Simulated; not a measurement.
# O_i (4-fold void) (−1) in a 80-atom cell of LiTaO3 (R3c), part 2 of 2

How does the lattice of LiTaO3 (R3c) respond to O_i (4-fold void) at charge −1, and which states lie at the filling edge? The model is a cell of 80 host atoms with 1 O put in.

Plane-wave PAW DFT, PBEsol; relaxation and single points of a defect supercell at fixed charge in a uniform background.

So far: Set-up; Relaxing the atoms, PBEsol.

## Step 3: Single point

Level of this step: plane-wave PAW DFT, PBEsol; single point of a charged defect supercell on the structure relaxed with PBEsol.

The relaxed structure is kept and the sampling changed to a 2×2×2 shifted mesh. This run also reports how far each state near the gap is spread, and the spin density at the nuclei.

The sampling is now a 2×2×2 shifted mesh.

File qm1_M1.point/input.yaml:

```yaml
crystal:
  checkpoint: "../qm1_M1.relax.run"
  host: checkpoint
total_charge: -1
basis:
  ecutwfc: 420
  xc_grid: 2
hamiltonian:
  xc: pbesol
kpoints:
  mp_grid: { grid: [2, 2, 2], shift: [0.5, 0.5, 0.5] }
magnetization:
  spin_polarized: true
  initial_magnetization: 1
  spin_locking: { lock_magnetization: hard }
scf:
  occupations: { method: fermi_dirac, width: 0.01 }
  max_iter: 60
output:
  forces: true
  eigenvalues: true
  charged_corrections:
    epsilon: [5.06, 5.06, 5.17]
    static_epsilon: [42.66, 42.66, 37.55]
    defect_position: [0.37181, 0.285581, 0.319469]
  eigenstates: { localisation: true }
  populations: true
  efg: {}
checkpoint:
  read: "../qm1_M1.relax.run"
  write: "../qm1_M1.point.run"
  compress: false
  write_wavefunctions: false
  write_every: 100000
```

The run is started by

```bash
$ dft run input.yaml --threads 4 --pin off --max-ram 14131MiB --backend cpu --events-out ev --progress --plain --runs-dir out
```

Numbers of over 12 decimals in the logs are rounded to 6 here.

The program printed:

```text
[...]
crystal.checkpoint: the structure is that of <dir>, a `relax` run, at its step 14: its result, under pbesol at a charge of -1 e; 81 atoms read, 0 with a starting moment; crystal.structure_sha256 for this input is
Ta: output.efg is read without spin–orbit coupling, which moves field gradients at and beside such atoms by some per cent and up to a factor of two; PAW files take it under magnetization.noncollinear and magnetization.spin_orbit
[...]
Crystal: 81 atoms, lattice volume = 840.170 Å³
Basis set: ecut = 420 eV, 16399 PW (Γ), exchange–correlation on 150×150×150 points (8 copies of the dense FFT grid, shifted against one another)
Bands: 357, of which v1, the nominal top of the filled ones, is band 276 counted from 1 (275 counted from 0)
Symmetry: 1 space group operations
[...]
k-points: 4 of 8 (time reversal used)
[...]
Stability of the state it starts from, as read at its close in the collinear treatment: not read negative (Ritz values of 1 − χ₀K, real part plus size of imaginary part, from 1.2 to 2.6, by its mixing steps under no symmetry); [...]
Starting moments: Σ|m| = 1 μB on 81 of 81 sites; this step starts from the density that it was given
[...]
iter 1 solved again at ethr=5.32e-7 eV; its pass at ethr=3.10e-3 eV (dr2=2.93e-3 eV) is discarded
[...]
SCF iter   7: F=-187717.445280 eV  HF=-187717.445280 eV  |F-HF|=1.76e-8  |Δ(HF+E_count)|=   6.26e-8  Δρ=1.18e-6 (↑1.09e-6 ↓1.18e-6)  dr2=6.72e-8  dr2_m=3.78e-10  M=1.000 μB ∫|m|=1.105 μB  ethr=1.81e-11  ⟨swp⟩=3.9  Hψ=10413  notcnv=0
SCF 1 converged in 7 iterations: F = -187717.445280 eV  dr2 = 6.72e-8
[...]
SCF converged after 7 iterations
[...]
Magnetization: 1.0000 μB (276.0000 up, 275.0000 down)
Absolute magnetization: 1.1068 μB (∫|ρ↑−ρ↓|, with the PAW one-centre terms)
[...]
Per-site moments (μB) at R_I (Å): [(1.630452812107918e-5, 0.832577), (0.00156486, 0.831341), (-1.670581471115363e-5, 0.786068), [... 78 left out ...]
Free energy (F): -187717.445280 eV
[...]
Internal energy: -187717.445280 eV  (E = F + TS)
E sigma→0 (E₀):  -187717.445280 eV
Fermi energy:    9.161663 (↑ 10.171764, ↓ 8.956825) eV
[...]
--- Forces (eV/Å), atoms counted from 1 ---
  atom   1  Li     0.00017951     0.00050294     0.00633580
  atom   2  Li     0.00172675     0.00161992     0.01499344
  [... 1 atom left out ...]
  atom   4  Ta     0.00919959    -0.00045314    -0.03985653
  atom   5  O     -0.01107172    -0.00128444     0.01514207
  [... 3 atoms left out ...]
  atom   9  O     -0.00133645     0.00345433     0.02249001
  atom  10  O      0.00416115    -0.00926398     0.00892178
  [... 5 atoms left out ...]
  atom  16  O     -0.00909977    -0.00350963     0.03409309
  [... 6 atoms left out ...]
  atom  23  Ta     0.01082526     0.05495434    -0.06998476
  [... 3 atoms left out ...]
  atom  27  O     -0.00363808     0.00380365     0.03451010
  [... 20 atoms left out ...]
  atom  48  O     -0.00163563    -0.00403980     0.02142711
  [... 32 atoms left out ...]
  atom  81  O      0.00490443    -0.01971163    -0.04411697
  max |Σ_I F_I| component: 6.62e-5 eV/Å
--- PAW observables at the nuclei: V_zz in 10²¹ V/m², potentials from the cell's mean, atoms counted from 1 ---
  [... 2 lines on atoms farther from the defect left out ...]
  atom   2  Li V_zz =    +0.030254   η = 0.7513   by run symmetry: allowed
            electrostatic potential = -173.650283 V   contact ρ = 92.916762 e/Å³   contact ρ_s (e/Å³): all electrons +0.005332, valence +0.005487
  [... 2 lines on atoms farther from the defect left out ...]
  atom   4  Ta V_zz =   +10.531437   η = 0.6465   by run symmetry: allowed
[...]
atom   5  O  V_zz =    -3.736663   η = 0.9586   by run symmetry: allowed
[...]
atom   9  O  V_zz =    -2.645556   η = 0.9294   by run symmetry: allowed
[...]
atom  10  O  V_zz =    +5.743022   η = 0.7981   by run symmetry: allowed
[...]
atom  16  O  V_zz =    +1.701910   η = 0.9681   by run symmetry: allowed
[...]
atom  23  Ta V_zz =    -6.102110   η = 0.8382   by run symmetry: allowed
[...]
atom  27  O  V_zz =    +1.722021   η = 0.6981   by run symmetry: allowed
[...]
atom  48  O  V_zz =    -2.589457   η = 0.7737   by run symmetry: allowed
[...]
atom  81  O  V_zz =    +7.500766   η = 0.7018   by run symmetry: allowed
[...]
F Makov-Payne    = n/a  (the rows are of the electrons' constant alone; dft place-levels tells what screens the charge)
[...]
--- Band table (eV; the first three rows and the last of 8) ---
[...]
[... further k-points left out ...]
--- Löwdin populations: 81 sites ---
  site symbol       q [e]    m [muB]
     0     Li      2.2839    -0.0001
     1     Li      2.2893     0.0001
  [... 1 atom left out ...]
     3     Ta     11.3328    -0.0141
     4      O      6.7646     0.0151
  [... 3 atoms left out ...]
     8      O      6.7424     0.0000
     9      O      6.6426     0.4245
  [... 5 atoms left out ...]
    15      O      6.7122     0.0006
  [... 6 atoms left out ...]
    22     Ta     11.3521    -0.0110
  [... 3 atoms left out ...]
    26      O      6.7410     0.0035
  [... 20 atoms left out ...]
    47      O      6.6476     0.0491
  [... 32 atoms left out ...]
    80      O      6.5356     0.4749
  spilling = 0.005369 (of n_electrons = 551.000000)
```

The job ended after 4 min (4 threads of Arm Neoverse V1, shared host; peak memory 5.9 GiB; 16 min of CPU time).

Reading the cycles: dr2 is the Hartree energy of the density residual (eV), the measure of convergence; HF is the Harris–Foulkes estimate of the energy, which meets the free energy F at convergence.

Under PBEsol at a 2×2×2 shifted mesh the largest force component on this structure is 0.12 eV/Å, so it isn't at rest in these settings.

From eigenstates.tsv, first k-point; energies on the run's zero. The participation number counts the atoms that a state is spread over, of 81; bands count from 0.

| spin | band | energy (eV) | occupation | participation | largest share on | share |
| --- | --- | --- | --- | --- | --- | --- |
| down | 269 | 7.679 | 1.00 | 28.7 | O76 | 0.11 |
| down | 270 | 7.743 | 1.00 | 18.0 | O76 | 0.16 |
| down | 271 | 7.766 | 1.00 | 35.1 | O80 | 0.08 |
| down | 272 | 7.799 | 1.00 | 29.5 | O8 | 0.11 |
| down | 273 | 8.026 | 1.00 | 8.8 | O5 | 0.23 |
| down | 274 | 8.229 | 1.00 | 6.7 | O48 | 0.33 |
| down | 275 | 9.695 | 0.00 | 3.5 | O81 | 0.39 |
| down | 276 | 11.706 | 0.00 | 25.1 | Ta64 | 0.09 |
| down | 277 | 11.735 | 0.00 | 24.5 | Ta33 | 0.08 |
| down | 278 | 11.746 | 0.00 | 27.0 | Ta33 | 0.07 |
| down | 279 | 11.819 | 0.00 | 25.2 | Ta24 | 0.08 |
| up | 270 | 7.709 | 1.00 | 19.9 | O76 | 0.13 |
| up | 271 | 7.743 | 1.00 | 33.3 | O48 | 0.08 |
| up | 272 | 7.779 | 1.00 | 35.6 | O8 | 0.08 |
| up | 273 | 7.902 | 1.00 | 11.8 | O5 | 0.22 |
| up | 274 | 8.012 | 1.00 | 11.0 | O48 | 0.21 |
| up | 275 | 8.631 | 1.00 | 5.5 | O81 | 0.31 |
| up | 276 | 11.704 | 0.00 | 24.9 | Ta64 | 0.09 |
| up | 277 | 11.735 | 0.00 | 24.5 | Ta33 | 0.08 |
| up | 278 | 11.745 | 0.00 | 26.8 | Ta33 | 0.07 |
| up | 279 | 11.816 | 0.00 | 25.2 | Ta24 | 0.08 |
| up | 280 | 11.937 | 0.00 | 30.5 | Ta3 | 0.07 |

Under PBEsol at the first k-point of a 2×2×2 shifted mesh, the highest filled state is spin up, spread over 5 of 81 atoms, and the lowest empty one, 1.06 eV above it, is spin down, spread over 4 of 81 atoms.

Löwdin populations of the atoms near the centre, and their excess over far atoms of the same element, which can also hold differences between inequivalent host sites (the log counts sites from 0):

| atom | distance from the centre (Å) | electrons | excess |
| --- | --- | --- | --- |
| O81 | 0.54 | 6.536 | -0.207 |
| Li2 | 1.77 | 2.289 | 0.006 |
| Ta4 | 2.01 | 11.333 | -0.018 |
| O5 | 2.15 | 6.765 | 0.022 |
| O48 | 2.38 | 6.648 | -0.095 |
| O9 | 2.42 | 6.742 | 0.000 |
| O10 | 2.42 | 6.643 | -0.100 |
| O27 | 2.43 | 6.741 | -0.001 |

The largest moments in the atoms' spheres: O81 0.42, O10 0.37, O48 0.05, O36 0.03, O5 0.02, O76 0.01 μB.

Isotropic hyperfine couplings from the contact spin densities (Fermi contact term with core polarisation, no dipolar part), the largest:

| atom | isotope | distance from the centre (Å) | contact spin density (e/Å³) | A (MHz) |
| --- | --- | --- | --- | --- |
| Ta4 | 181Ta | 2.01 | -0.965 | -77.5 |
| Ta23 | 181Ta | 2.54 | -0.760 | -61.0 |
| O10 | 17O | 2.42 | 0.183 | -16.5 |
| O81 | 17O | 0.54 | 0.176 | -15.8 |
| O48 | 17O | 2.38 | 0.120 | -10.7 |
| O36 | 17O | 4.95 | 0.0858 | -7.7 |
| O5 | 17O | 2.15 | 0.0484 | -4.3 |
| Ta63 | 181Ta | 5.29 | -0.0537 | -4.3 |
| Ta34 | 181Ta | 5.39 | -0.0472 | -3.8 |
| Ta44 | 181Ta | 3.62 | -0.0356 | -2.9 |

From the caveats of place-levels on the PBEsol run of this state at a 2×2×2 shifted mesh, each cut to its opening words:

- charge −1 (1 μB): its alignment with the host at atomic sites is doubtful: the mean over the far sites moves by -0.0934 eV from their farther parts to their nearer, more than [...]
- charge −1 (1 μB): its displacements don't fall off away from the defect: farther atoms stand 0.04 Å off the host's places

## Step 4: Outcome

| Quantity | Value |
| --- | --- |
| charge | −1 |
| total moment | 1.00 μB, locked in the input |
| energy gained in the first finished relaxation of this state as set up | 5.77 eV, from the start as set up |
| largest displacement from the places given at the start | 0.57 Å |
| neighbours of O81 | O 1.99, Li 2.02, Ta 2.02, Ta 2.03, O 2.21, O 2.40 Å |
| highest filled state at the first k-point | spin up, spread over 5 of 81 atoms |
| lowest empty state at the first k-point | 1.06 eV above it, spin down, spread over 4 of 81 atoms |
| largest moment in an atom's sphere | 0.42 μB on O81 |
| largest contact hyperfine coupling | -77 MHz (181Ta, Ta4) |

At charge −1 the cell relaxes by 5.77 eV from its start (a figure that depends in part on that start) in its first finished relaxation; after the last one (PBEsol) atoms stand up to 0.57 Å from the places given at the start; at the first k-point the highest filled state is spread over 5 of 81 atoms and the lowest empty one lies 1.06 eV above it. place-levels (PBEsol) holds charge −1 at 1 μB, and puts (0/−1) at 2.19 eV (no change of the lowest state) and (−1/−2) at 1.42 eV (no change of the lowest state) above the valence top, with a gap of 3.85 eV. The energy fell by 5.771 eV from the randomly displaced start; against the sites as typed, O10 ends farthest off, by 0.57 Å, once the mean shift is taken out. Against a neutral run at the same places, place-levels reads the difference in charge as narrow (1.17 Å where it is widest against the cell, wide from 1.47 Å); the carrier so read can be that of either run. Keep in mind: PBEsol makes the gap too small and tends to spread out bound carriers; spin–orbit coupling, which can matter with heavy atoms, is left out; force components of up to 0.12 eV/Å remain in a run at the final settings.

[Logs are printed without paths, hosts, clocks, repeated set-up lines and the standing remarks that a program may print on its own settings, such as how far it seeks lower states.]

[Hosts, paths, dates, database ids (printed as entryN), source tags and the programs' standing remarks are cut or masked in the printed files.]

[A defect's name tells the site on which it was built; relaxed atoms can leave that site.]

[For some hosts the program warned that the k-mesh of the response run may be too coarse for force constants and the static dielectric constant; such warnings are not shown here.]
